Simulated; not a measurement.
# The substitutional impurity Ni_B in BP (F-43m) at charge +1

One charge state (+1) of a substitutional impurity in BP (F-43m), run in a cell of 54 host atoms with 1 B taken out and 1 Ni put in.

Main program and level: unnamed code; plane-wave PAW DFT, r2SCAN; relaxation and single points of a defect supercell at fixed charge in a uniform background.

**1. Starting point**

The cell holds 54 atoms: 26 B, 27 P and 1 Ni. Cell: a = 9.623 Å, b = 9.623 Å, c = 9.623 Å, α = 60.0°, β = 60.0°, γ = 60.0°. It derives from BP (space group F-43m). Nearest the centre at fractional (0.667, 0.333, 0.667): Ni47 at 0.00 Å, P22 at 1.96 Å, P40 at 1.96 Å, P24 at 1.96 Å, P28 at 1.96 Å, B41 at 3.21 Å, B35 at 3.21 Å, B29 at 3.21 Å. The cell carries charge +1.

Known beforehand: the electronic dielectric constant, 9.31, and the static one, 9.42, computed on the host (DFPT, PBEsol, on the r2SCAN cell), and a cell off the functional's own equilibrium shifts the ionic part.

The cell's shortest repeat is 9.6 Å.

The total moment is held at 4 μB.

**2. Relaxing the atoms, r2SCAN**

Each atom starts 0.05 Å or so off its site in a random direction: a symmetric start keeps its symmetry, and would miss off-centre moves and Jahn–Teller distortions. Forces are taken on a 2×2×2 shifted mesh. The cell holds 1 electron fewer than the neutral one, with a uniform background that keeps it neutral on the whole. The moment is locked at 4 μB to get this spin state; other moments, where tried, are runs of their own.

qp1_M4.relax/input.yaml reads:

```yaml
crystal:
  lattice:
    - [0.0, 6.80455623, 6.80455623]
    - [6.80455623, 0.0, 6.80455623]
    - [6.80455623, 6.80455623, 0.0]
  atoms:
    - { symbol: B, position: [0.0, 0.0, 0.0] }
    - { symbol: P, position: [0.25, 0.25, 0.25] }
    - { symbol: B, position: [0.0, 0.0, 0.33333333] }
    - { symbol: P, position: [0.25, 0.25, 0.58333333] }
    - { symbol: B, position: [0.0, 0.0, 0.66666667] }
    - { symbol: P, position: [0.25, 0.25, 0.91666667] }
    - { symbol: B, position: [0.0, 0.33333333, 0.0] }
    - { symbol: P, position: [0.25, 0.58333333, 0.25] }
    - { symbol: B, position: [0.0, 0.33333333, 0.33333333] }
    - { symbol: P, position: [0.25, 0.58333333, 0.58333333] }
    - { symbol: B, position: [0.0, 0.33333333, 0.66666667] }
    - { symbol: P, position: [0.25, 0.58333333, 0.91666667] }
    - { symbol: B, position: [0.0, 0.66666667, 0.0] }
    - { symbol: P, position: [0.25, 0.91666667, 0.25] }
    - { symbol: B, position: [0.0, 0.66666667, 0.33333333] }
    - { symbol: P, position: [0.25, 0.91666667, 0.58333333] }
    - { symbol: B, position: [0.0, 0.66666667, 0.66666667] }
    - { symbol: P, position: [0.25, 0.91666667, 0.91666667] }
    - { symbol: B, position: [0.33333333, 0.0, 0.0] }
    - { symbol: P, position: [0.58333333, 0.25, 0.25] }
    - { symbol: B, position: [0.33333333, 0.0, 0.33333333] }
    - { symbol: P, position: [0.58333333, 0.25, 0.58333333] }
    - { symbol: B, position: [0.33333333, 0.0, 0.66666667] }
    - { symbol: P, position: [0.58333333, 0.25, 0.91666667] }
    - { symbol: B, position: [0.33333333, 0.33333333, 0.0] }
    - { symbol: P, position: [0.58333333, 0.58333333, 0.25] }
    - { symbol: B, position: [0.33333333, 0.33333333, 0.33333333] }
    - { symbol: P, position: [0.58333333, 0.58333333, 0.58333333] }
    - { symbol: B, position: [0.33333333, 0.33333333, 0.66666667] }
    - { symbol: P, position: [0.58333333, 0.58333333, 0.91666667] }
    - { symbol: B, position: [0.33333333, 0.66666667, 0.0] }
    - { symbol: P, position: [0.58333333, 0.91666667, 0.25] }
    - { symbol: B, position: [0.33333333, 0.66666667, 0.33333333] }
    - { symbol: P, position: [0.58333333, 0.91666667, 0.58333333] }
    - { symbol: B, position: [0.33333333, 0.66666667, 0.66666667] }
    - { symbol: P, position: [0.58333333, 0.91666667, 0.91666667] }
    - { symbol: B, position: [0.66666667, 0.0, 0.0] }
    - { symbol: P, position: [0.91666667, 0.25, 0.25] }
    - { symbol: B, position: [0.66666667, 0.0, 0.33333333] }
    - { symbol: P, position: [0.91666667, 0.25, 0.58333333] }
    - { symbol: B, position: [0.66666667, 0.0, 0.66666667] }
    - { symbol: P, position: [0.91666667, 0.25, 0.91666667] }
    - { symbol: B, position: [0.66666667, 0.33333333, 0.0] }
    - { symbol: P, position: [0.91666667, 0.58333333, 0.25] }
    - { symbol: B, position: [0.66666667, 0.33333333, 0.33333333] }
    - { symbol: P, position: [0.91666667, 0.58333333, 0.58333333] }
    - { symbol: Ni, position: [0.66666667, 0.33333333, 0.66666667], spin: 4.0 }
    - { symbol: P, position: [0.91666667, 0.58333333, 0.91666667] }
    - { symbol: B, position: [0.66666667, 0.66666667, 0.0] }
    - { symbol: P, position: [0.91666667, 0.91666667, 0.25] }
    - { symbol: B, position: [0.66666667, 0.66666667, 0.33333333] }
    - { symbol: P, position: [0.91666667, 0.91666667, 0.58333333] }
    - { symbol: B, position: [0.66666667, 0.66666667, 0.66666667] }
    - { symbol: P, position: [0.91666667, 0.91666667, 0.91666667] }
  host:
    repeats: [3, 3, 3]
    atoms:
      - { symbol: B, position: [0.0, 0.0, 0.0] }
      - { symbol: P, position: [0.75, 0.75, 0.75] }
total_charge: 1
basis:
  ecutwfc: 500
  xc_grid: 2
hamiltonian:
  xc: r2scan
  pseudopotentials: { kind: paw, paw: { folder: soft_1 } }
kpoints:
  mp_grid: { grid: [2, 2, 2], shift: [0.5, 0.5, 0.5] }
magnetization:
  spin_polarized: true
  initial_magnetization: 4
  spin_locking: { lock_magnetization: hard }
scf:
  occupations: { method: fixed }
  max_iter: 100
output:
  forces: true
  charged_corrections:
    epsilon: 9.31
    static_epsilon: 9.42
    defect_position: [0.666667, 0.333333, 0.666667]
relax:
  f_tol: 0.02
  max_steps: 80
  random_displacement: { amplitude: 0.05, seed: 7709 }
checkpoint:
  write: "../qp1_M4.relax.run"
  compress: false
  write_wavefunctions: true
  write_every: 100000
```

Command:

```console
> dft run input.yaml --threads 4 --pin off --max-ram 7536MiB --backend cpu --events-out ev --progress --plain --runs-dir out
```

Numbers of over 12 decimals in the logs are rounded to 6 here.

What it wrote:

```text
[... repeated set-up lines and file paths are left out, and long positions are rounded to six places ...]
Warning: This run holds its total moment fixed (magnetization.spin_locking.lock_magnetization: hard) and mixes its density by anderson or broyden (scf.mixing.algorithm, typed or taken by auto). [...]
Engine: dft, aarch64-unknown-linux-gnu
Pseudopotentials: kind: paw
Pseudopotential: B, paw, valence charge 3, recommended cutoff 500 eV (meta_gga), soft_1/B.paw
Pseudopotential: P, paw, valence charge 5, recommended cutoff 500 eV (meta_gga), soft_1/P.paw
Pseudopotential: Ni, paw, valence charge 18, recommended cutoff 500 eV (meta_gga), soft_1/Ni.paw
Functional definition: r2SCAN
  parameter k0 = 0.174
  parameter k1 = 0.065
  parameter a1 = 4.9479
  exchange = r2scan_x(k0 = k0, k1 = k1, a1 = a1)
  correlation = r2scan_c
Crystal: 54 atoms, lattice volume = 630.129 Å³
Basis set: ecut = 500 eV, 16049 PW (Γ), exchange–correlation on 144×144×144 points (8 copies of the dense FFT grid, shifted against one another)
Bands: 171, of which v1, the nominal top of the filled ones, is band 115 counted from 1 (114 counted from 0)
Symmetry: 1 space group operations
k-points: 4 of 8 (time reversal used)
Non-local potential: B, projectors of the file, l = 0: 2, l = 1: 2, l = 2: 1
Non-local potential: P, projectors of the file, l = 0: 2, l = 1: 2, l = 2: 1
Non-local potential: Ni, projectors of the file, l = 0: 3, l = 1: 2, l = 2: 3, l = 3: 1
PAW form: soft (Blöchl's): semilocal exchange-correlation on the pseudo side does not see the compensation charge
PAW frozen core: B, regenerated for the run's functional (the file was generated under x = pbe(κ = 0.804, μ = 0.219515), c = pbe(β = 0.066725))
PAW frozen core: P, regenerated for the run's functional (the file was generated under x = pbe(κ = 0.804, μ = 0.219515), c = pbe(β = 0.066725))
PAW frozen core: Ni, regenerated for the run's functional (the file was generated under x = pbe(κ = 0.804, μ = 0.219515), c = pbe(β = 0.066725))
PAW one-centre angular grid: B, 302 points (default); XC on 223 of its mesh's 2233 points in the sphere
PAW one-centre angular grid: P, 302 points (default); XC on 160 Gauss nodes
PAW one-centre angular grid: Ni, 590 points (default); XC on 160 Gauss nodes
Initial density: superposition of atomic densities (chi_scale 0.1, normalization cell)
Starting moments: Σ|m| = 4 μB on 1 of 54 sites
Initial wavefunctions: pseudopotential atomic-orbital guess
Functional: x = r2scan, c = r2scan; τ floored in thin density (d = 2e-4 eV/Å³)
SCF iter   1: F=—  HF=-30450.425373 eV  |F-HF|=—  |Δ(HF+E_count)|=         —  Δρ=8.09e-2 (↑5.66e-2 ↓8.09e-2)  dr2=5.38e1  dr2_τ=1.59e0  dr2_m=1.67e1  M=4.000 μB ∫|m|=4.000 μB  β_m=1.20  ethr=3.10e-3  ⟨swp⟩=5.9  Hψ=5053  notcnv=0  defer=391
preconditioner: auto → Resta (q_TF=auto, 2.306 Å⁻¹)  ε∞=4.7  [insulator: Δε(μ)=0.074 eV  Ē_g=11.528 eV  n_scr=136 (ndim 8)  ℏωp=22.0 eV  f_vac=0.000  ε∞_Penn≈4.7]
spin=Collinear: Resta preconditioning applied to the charge; magnetization (m = ρ↑ − ρ↓) channel mixes plain (no charge-response kernel on spin).
SCF iter   2: F=—  HF=-30441.048646 eV  |F-HF|=—  |Δ(HF+E_count)|=    9.38e0  Δρ=3.93e-2 (↑3.03e-2 ↓3.93e-2)  dr2=2.25e1  dr2_τ=6.40e-2  dr2_m=1.64e0  M=4.000 μB ∫|m|=4.084 μB  β_m=1.20  ethr=3.10e-3  ⟨swp⟩=3.4  Hψ=2420  notcnv=0  defer=423  κ⁻¹=1.0e0(r=1)
SCF iter   3: F=—  HF=-30443.618993 eV  |F-HF|=—  |Δ(HF+E_count)|=    2.57e0  Δρ=2.63e-2 (↑2.15e-2 ↓2.63e-2)  dr2=1.22e1  dr2_τ=3.17e-2  dr2_m=5.75e-1  M=4.000 μB ∫|m|=4.067 μB  β_m=1.20  ethr=3.10e-3  ⟨swp⟩=2.5  Hψ=2154  notcnv=0  defer=410  κ⁻¹=9.2e-2(r=2)
SCF iter   4: F=—  HF=-30442.847903 eV  |F-HF|=—  |Δ(HF+E_count)|=   7.71e-1  Δρ=9.74e-3 (↑8.77e-3 ↓9.74e-3)  dr2=1.69e0  dr2_τ=5.12e-3  dr2_m=5.67e-3  M=4.000 μB ∫|m|=4.085 μB  β_m=1.20  ethr=3.10e-3  ⟨swp⟩=3.0  Hψ=2033  notcnv=0  defer=421  κ⁻¹=2.5e-2(r=3)
SCF iter   5: F=—  HF=-30442.914406 eV  |F-HF|=—  |Δ(HF+E_count)|=   6.65e-2  Δρ=4.91e-3 (↑4.47e-3 ↓4.91e-3)  dr2=5.57e-1  dr2_τ=1.67e-3  dr2_m=1.05e-2  M=4.000 μB ∫|m|=4.059 μB  β_m=1.20  ethr=7.37e-4  ⟨swp⟩=2.5  Hψ=2130  notcnv=0  defer=430  κ⁻¹=2.6e-3(r=4)
SCF iter   6: F=—  HF=-30442.980938 eV  |F-HF|=—  |Δ(HF+E_count)|=   6.65e-2  Δρ=1.65e-3 (↑1.51e-3 ↓1.65e-3)  dr2=5.71e-2  dr2_τ=3.16e-4  dr2_m=7.55e-4  M=4.000 μB ∫|m|=4.046 μB  β_m=1.20  ethr=2.42e-4  ⟨swp⟩=2.5  Hψ=1647  notcnv=0  defer=432  κ⁻¹=7.8e-4(r=5)
SCF iter   7: F=—  HF=-30443.004828 eV  |F-HF|=—  |Δ(HF+E_count)|=   2.39e-2  Δρ=7.25e-4 (↑7.24e-4 ↓7.25e-4)  dr2=6.68e-3  dr2_τ=2.11e-4  dr2_m=5.07e-5  M=4.000 μB ∫|m|=4.048 μB  β_m=1.20  ethr=2.48e-5  ⟨swp⟩=2.6  Hψ=1909  notcnv=0  defer=432  κ⁻¹=4.7e-5(r=6)
SCF iter   8: F=—  HF=-30443.009158 eV  |F-HF|=—  |Δ(HF+E_count)|=   4.33e-3  Δρ=4.54e-4 (↑4.54e-4 ↓4.25e-4)  dr2=2.21e-3  dr2_τ=6.62e-5  dr2_m=5.09e-5  M=4.000 μB ∫|m|=4.052 μB  β_m=1.20  ethr=2.91e-6  ⟨swp⟩=2.9  Hψ=2190  notcnv=0  defer=432  κ⁻¹=1.7e-5(r=7)
SCF iter   9: F=—  HF=-30443.011280 eV  |F-HF|=—  |Δ(HF+E_count)|=   2.12e-3  Δρ=1.60e-4 (↑9.56e-5 ↓1.60e-4)  dr2=3.40e-4  dr2_τ=1.70e-6  dr2_m=2.23e-5  M=4.000 μB ∫|m|=4.053 μB  β_m=1.20  ethr=9.61e-7  ⟨swp⟩=2.0  Hψ=1905  notcnv=0  defer=432  κ⁻¹=1.2e-6(r=8)
SCF iter  10: F=—  HF=-30443.011377 eV  |F-HF|=—  |Δ(HF+E_count)|=   9.74e-5  Δρ=5.82e-5 (↑3.34e-5 ↓5.82e-5)  dr2=5.79e-5  dr2_τ=3.37e-7  dr2_m=2.02e-6  M=4.000 μB ∫|m|=4.051 μB  β_m=1.20  ethr=1.48e-7  ⟨swp⟩=2.5  Hψ=1987  notcnv=0  defer=432  κ⁻¹=1.9e-6(r=8)
SCF iter  11: F=—  HF=-30443.011379 eV  |F-HF|=—  |Δ(HF+E_count)|=   1.34e-6  Δρ=2.94e-5 (↑1.47e-5 ↓2.94e-5)  dr2=9.82e-6  dr2_τ=1.64e-7  dr2_m=7.68e-7  M=4.000 μB ∫|m|=4.051 μB  β_m=1.20  ethr=4.35e-9  ⟨swp⟩=3.0  Hψ=4571  notcnv=0  κ⁻¹=2.0e-7(r=8)
SCF iter  12: F=-30443.011377 eV  HF=-30443.011377 eV  |F-HF|=5.99e-7  |Δ(HF+E_count)|=   1.18e-6  Δρ=1.10e-5 (↑6.80e-6 ↓1.10e-5)  dr2=1.50e-6  dr2_τ=5.73e-8  dr2_m=1.01e-7  M=4.000 μB ∫|m|=4.051 μB  ethr=4.27e-9  ⟨swp⟩=3.6  Hψ=3401  notcnv=0
SCF 1 converged in 12 iterations: F = -30443.011377 eV  dr2 = 1.50e-6
  greatest PAW one-centre occupation: 1.001 electrons in one spin orbital (limit 2), on the Ni atom at site 46 (counted from 0), in its partial waves of l = 0
relax step   1: F+E_penalty+E_count = -30443.01137685 eV  Δ(F+E_penalty+E_count) = +0.000e0 eV  max|allowed force component| = 3.443e0 eV/Å  Δτ_max = 0.0000 Å  (12 SCF iters, dr2 threshold 1.00e-5 eV, accepted)
[... the SCF cycles and remarks between the steps are left out from here to the last step ...]
[...]
relax step   9: F+E_penalty+E_count = -30445.24612427 eV  Δ(F+E_penalty+E_count) = -2.959e-6 eV  max|allowed force component| = 1.851e-3 eV/Å  Δτ_max = 0.0004 Å  (6 SCF iters, accepted)
SCF iter   1: F=—  HF=-30445.246115 eV  |F-HF|=—  |Δ(HF+E_count)|=         —  Δρ=5.58e-5 (↑4.18e-5 ↓5.58e-5)  dr2=9.35e-6  dr2_τ=2.06e-6  dr2_m=1.13e-5  M=4.000 μB ∫|m|=4.042 μB  β_m=1.20  ethr=3.76e-8  ⟨swp⟩=4.0  Hψ=2704  notcnv=0  defer=432
SCF iter   2: F=—  HF=-30445.246128 eV  |F-HF|=—  |Δ(HF+E_count)|=   1.37e-5  Δρ=2.45e-5 (↑1.89e-5 ↓2.45e-5)  dr2=7.36e-6  dr2_τ=2.46e-8  dr2_m=5.49e-7  M=4.000 μB ∫|m|=4.042 μB  β_m=1.20  ethr=4.06e-9  ⟨swp⟩=2.0  Hψ=2346  notcnv=0  defer=432  κ⁻¹=1.0e0(r=1)
SCF iter   3: F=—  HF=-30445.246128 eV  |F-HF|=—  |Δ(HF+E_count)|=   6.03e-8  Δρ=1.73e-5 (↑1.40e-5 ↓1.73e-5)  dr2=4.65e-6  dr2_τ=8.56e-9  dr2_m=2.48e-8  M=4.000 μB ∫|m|=4.042 μB  β_m=1.20  ethr=3.20e-9  ⟨swp⟩=1.0  Hψ=969  notcnv=0  defer=432  κ⁻¹=3.1e-2(r=2)
SCF iter   4: F=—  HF=-30445.246127 eV  |F-HF|=—  |Δ(HF+E_count)|=   1.05e-6  Δρ=5.13e-6 (↑5.13e-6 ↓3.73e-6)  dr2=1.45e-7  dr2_τ=2.98e-9  dr2_m=6.87e-8  M=4.000 μB ∫|m|=4.042 μB  β_m=1.20  ethr=2.02e-9  ⟨swp⟩=2.1  Hψ=1854  notcnv=0  defer=432  κ⁻¹=8.8e-3(r=3)
SCF iter   5: F=—  HF=-30445.246128 eV  |F-HF|=—  |Δ(HF+E_count)|=   3.34e-7  Δρ=3.34e-6 (↑2.23e-6 ↓3.34e-6)  dr2=9.80e-8  dr2_τ=4.43e-10  dr2_m=1.99e-8  M=4.000 μB ∫|m|=4.042 μB  β_m=1.20  ethr=4.35e-11  ⟨swp⟩=5.0  Hψ=4333  notcnv=0  κ⁻¹=7.7e-3(r=4)
SCF iter   6: F=-30445.246128 eV  HF=-30445.246128 eV  |F-HF|=1.54e-9  |Δ(HF+E_count)|=   4.30e-8  Δρ=1.43e-6 (↑1.43e-6 ↓1.29e-6)  dr2=3.05e-8  dr2_τ=9.34e-11  dr2_m=1.70e-9  M=4.000 μB ∫|m|=4.042 μB  ethr=4.26e-11  ⟨swp⟩=4.1  Hψ=3742  notcnv=0
SCF 10 converged in 6 iterations: F = -30445.246128 eV  dr2 = 3.05e-8
relax step  10: F+E_penalty+E_count = -30445.24612755 eV  Δ(F+E_penalty+E_count) = -3.279e-6 eV  max|allowed force component| = 2.246e-3 eV/Å  Δτ_max = 0.0003 Å  (6 SCF iters, accepted)
NSCF: frozen V_eff on 4 k-points
the band table was solved once a step of the walk had ended and its energy, with any forces and stress, was formed, with the checks that follow a solve (8176 applications of the Hamiltonian). They found nothing against the state; [...]
iter 1 solved again at ethr=1.32e-11 eV; its pass at ethr=3.10e-3 eV (dr2=3.03e-8 eV) is discarded
SCF iter   1: F=—  HF=-30445.246128 eV  |F-HF|=—  |Δ(HF+E_count)|=         —  Δρ=1.43e-6 (↑1.43e-6 ↓1.29e-6)  dr2=3.05e-8  dr2_τ=9.34e-11  dr2_m=1.71e-9  M=4.000 μB ∫|m|=4.042 μB  β_m=1.20  ethr=1.32e-11  ⟨swp⟩=1.0  Hψ=3808  notcnv=0
SCF iter   2: F=-30445.246128 eV  HF=-30445.246128 eV  |F-HF|=8.37e-10  |Δ(HF+E_count)|=   8.17e-9  Δρ=1.08e-6 (↑9.45e-7 ↓1.08e-6)  dr2=1.74e-8  dr2_τ=4.82e-11  dr2_m=7.24e-10  M=4.000 μB ∫|m|=4.042 μB  ethr=1.32e-11  ⟨swp⟩=3.0  Hψ=3203  notcnv=0
SCF 11 converged in 2 iterations: F = -30445.246128 eV  dr2 = 1.74e-8
NSCF: frozen V_eff on 4 k-points
the band table was solved once a step of the walk had ended and its energy, with any forces and stress, was formed, with the checks that follow a solve (5093 applications of the Hamiltonian). They found nothing against the state; [...]
SCF converged after 2 iterations
Stability not checked: this state was not tested for a lower state beside it, because the mixer in use, unlike msr1, does not test its closes by its own steps (another_mixer; see scf.mixing.algorithm and scf.lower_state_search)
Magnetization: 4.0000 μB (117.0000 up, 113.0000 down)
Absolute magnetization: 4.0427 μB (∫|ρ↑−ρ↓|, with the PAW one-centre terms)
Spin contamination: 0.0094 ħ² per cell (⟨S²⟩ above its minimum at these occupations)
Per-site moments (μB) at R_I (Å): [(0.017484, 0.806088), (0.030263, 0.801371), (0.017662, 0.806841), [... 51 left out ...]
Free energy (F): -30445.246128 eV
Harris-Foulkes:  -30445.246128 eV  (|F-HF|=8.37e-10)
Internal energy: -30445.246128 eV  (E = F + TS)
E sigma→0 (E₀):  -30445.246128 eV
Fermi energy:    9.441655 (↑ 9.948837, ↓ 8.934473) eV
--- Per-component energies (eV) ---
  E_band       = 61.018364
  E_kinetic    = 3541.860788
  E_local      = -7065.382986  (includes V_loc(G=0)·N_el)
  E_nonlocal   = 926.752671
  E_hartree    = 3234.580766
  E_xc         = -2810.269384
  E_vxc        = -3052.159607  (∫ρ·V_xc dr)
  E_paw        = -19020.674696  (= ΣΔE_a)
  E_vpaw       = -901.417605  (= ΣTr[D̂ρ^β])
  E_aug_tail   = 0.000494  (compensation charges beyond the density's cutoff)
  E_vtau       = 142.197702  (kinetic-family band-sum trace: ∫τ·v_τ [+ j·A + Jᵃ·Aᵃ] dr)
  E_ewald      = -9248.881474
  E_core_change = -3.232306  (= ΣΔE_core)
  E_smearing   = -0.000000  (= −TS)
  E_closure    = -0.000000  (closes the sum)
  E_deformation_potential = 16.502021  (in the stress; not in F)
  Σ components = -30445.246128   (vs F -30445.246128, Δ=0.00e0)
--- Forces (eV/Å), atoms counted from 1 ---
  atom   1  B      0.00030631    -0.00008249    -0.00101893
  atom   2  P     -0.00027513     0.00148977     0.00098727
  [... 19 atoms left out ...]
  atom  22  P      0.00087006     0.00050712     0.00104257
  [... 1 atom left out ...]
  atom  24  P      0.00163875     0.00079778    -0.00111136
  atom  25  B     -0.00022236    -0.00032393     0.00013156
  [... 2 atoms left out ...]
  atom  28  P      0.00128682    -0.00093092     0.00089936
  atom  29  B     -0.00078307    -0.00022499    -0.00044188
  [... 5 atoms left out ...]
  atom  35  B     -0.00048233     0.00015222    -0.00029537
  [... 4 atoms left out ...]
  atom  40  P     -0.00068307     0.00023606     0.00090648
  atom  41  B     -0.00032179    -0.00104243    -0.00060743
  [... 3 atoms left out ...]
  atom  45  B     -0.00022251     0.00024748    -0.00141136
  [... 1 atom left out ...]
  atom  47  Ni    -0.00147410     0.00022305     0.00224124
  [... 7 atoms left out ...]
  max |Σ_I F_I| component: 3.51e-3 eV/Å
--- Charged-cell corrections in eV (Makov–Payne, q = +1.000 e, ε = 9.420) ---
  F (periodic)     = -30445.246128  (uncorrected; the corrections below are reported, never added to it)
  E_corr1          = +0.257494  (monopole, q²α_M/2εL)
  F Makov-Payne    = -30444.988633  (F + E_corr1; no measured alignment; for a localised charge, not one spread in a band: unchecked)
  no potential alignment in this run, which stands beside a crystal: run the host's input off dft write-host-input, and read the two finished runs by dft place-levels (neither reads a slab, a wire or a sheet, whose cell leaves a vacuum)
--- Band table (eV; the first three rows and the last of 8) ---
  k-point 0 ↑: bands = ["-98.9116", "-57.8158", "-57.8096", "-57.7668", [... 163 left out ...] "15.6845", "15.9792", "15.9806", "15.9904"]
  k-point 1 ↑: bands = ["-98.9116", "-57.8158", "-57.8096", "-57.7668", [... 163 left out ...] "15.7830", "15.9803", "16.0080", "16.0383"]
  [... further k-points left out ...]
--- Relaxed structure (10 steps of the walk, 10 accepted, 0 SCFs on fresh bases) ---
  F+E_penalty+E_count = -30445.24612755 eV   max|allowed force component| = 2.246e-3 eV/Å
  atoms:
    - { symbol: B, position: [-0.000356, -0.000501, 0.000531] }
    - { symbol: P, position: [0.249331, 0.251004, 0.250308] }
    [... 19 atoms left out ...]
    - { symbol: P, position: [0.576350, 0.243651, 0.577313] }
    [... 1 atom left out ...]
    - { symbol: P, position: [0.577147, 0.244451, 0.935001] }
    - { symbol: B, position: [0.330555, 0.333038, 0.003041] }
    [... 2 atoms left out ...]
    - { symbol: P, position: [0.577328, 0.600907, 0.578287] }
    - { symbol: B, position: [0.330647, 0.333150, 0.667056] }
    [... 5 atoms left out ...]
    - { symbol: B, position: [0.330610, 0.669353, 0.666759] }
    [... 4 atoms left out ...]
    - { symbol: P, position: [0.934089, 0.244424, 0.578085] }
    - { symbol: B, position: [0.666215, -0.002423, 0.667128] }
    [... 3 atoms left out ...]
    - { symbol: B, position: [0.666159, 0.333171, 0.331542] }
    [... 1 atom left out ...]
    - { symbol: Ni, position: [0.665844, 0.332675, 0.666781] }
    [... 7 atoms left out ...]
```

Run time: 10 min. Hardware: 4 threads of Arm Neoverse V1, shared host; peak memory 3.8 GiB; 40 min of CPU time.

Step by step:

| step | energy less that of the first step (eV) | largest force component (eV/Å) |
| --- | --- | --- |
| 1 | 0.0000 | 3.4426 |
| 2 | -1.8769 | 1.0977 |
| 3 | -2.2334 | 0.0513 |
| 4 | -2.2334 | 0.0514 |
| 5 | -2.2347 | 0.0123 |
| 6 | -2.2347 | 0.0027 |
| 7 | -2.2347 | 0.0011 |
| 8 | -2.2347 | 0.0013 |
| 9 | -2.2347 | 0.0019 |
| 10 | -2.2348 | 0.0022 |

The atoms that moved most (Å, from the sites as typed, ahead of the random displacement, the mean shift of all atoms taken out):

| atom | dx | dy | dz | length |
| --- | --- | --- | --- | --- |
| P22 | -0.089 | -0.089 | -0.089 | 0.154 |
| P40 | -0.078 | 0.082 | 0.082 | 0.140 |
| P24 | 0.082 | 0.082 | -0.078 | 0.140 |
| P28 | 0.081 | -0.076 | 0.081 | 0.137 |
| B41 | -0.018 | -0.001 | -0.018 | 0.025 |
| B45 | -0.018 | -0.016 | -0.003 | 0.024 |
| B29 | -0.003 | -0.016 | -0.018 | 0.024 |
| B37 | 0.002 | 0.015 | -0.019 | 0.024 |

The largest force component ends at 0.0022 eV/Å, within the tolerance of 0.02 eV/Å. The energy fell by 2.23 eV, counted from the randomly displaced start.

Neighbours of Ni47 at the end:

| atom | distance (Å) |
| --- | --- |
| P22 | 2.106 |
| P24 | 2.108 |
| P28 | 2.108 |
| P40 | 2.108 |
| B41 | 3.221 |
| B29 | 3.222 |
| B45 | 3.222 |
| B5 | 3.229 |
| B37 | 3.230 |
| B9 | 3.231 |
| B25 | 3.231 |
| B35 | 3.233 |
| B51 | 3.233 |
| B11 | 3.239 |
| B43 | 3.239 |
| B53 | 3.241 |

(Part 1 of 2 ends here.)

[Logs are printed without paths, hosts, clocks, repeated set-up lines and the standing remarks that a program may print on its own settings, such as how far it seeks lower states.]

[Hosts, paths, dates, database ids (printed as entryN), source tags and the programs' standing remarks are cut or masked in the printed files.]

[A defect's name tells the site on which it was built; relaxed atoms can leave that site.]

[For some hosts the program warned that the k-mesh of the response run may be too coarse for force constants and the static dielectric constant; such warnings are not shown here.]
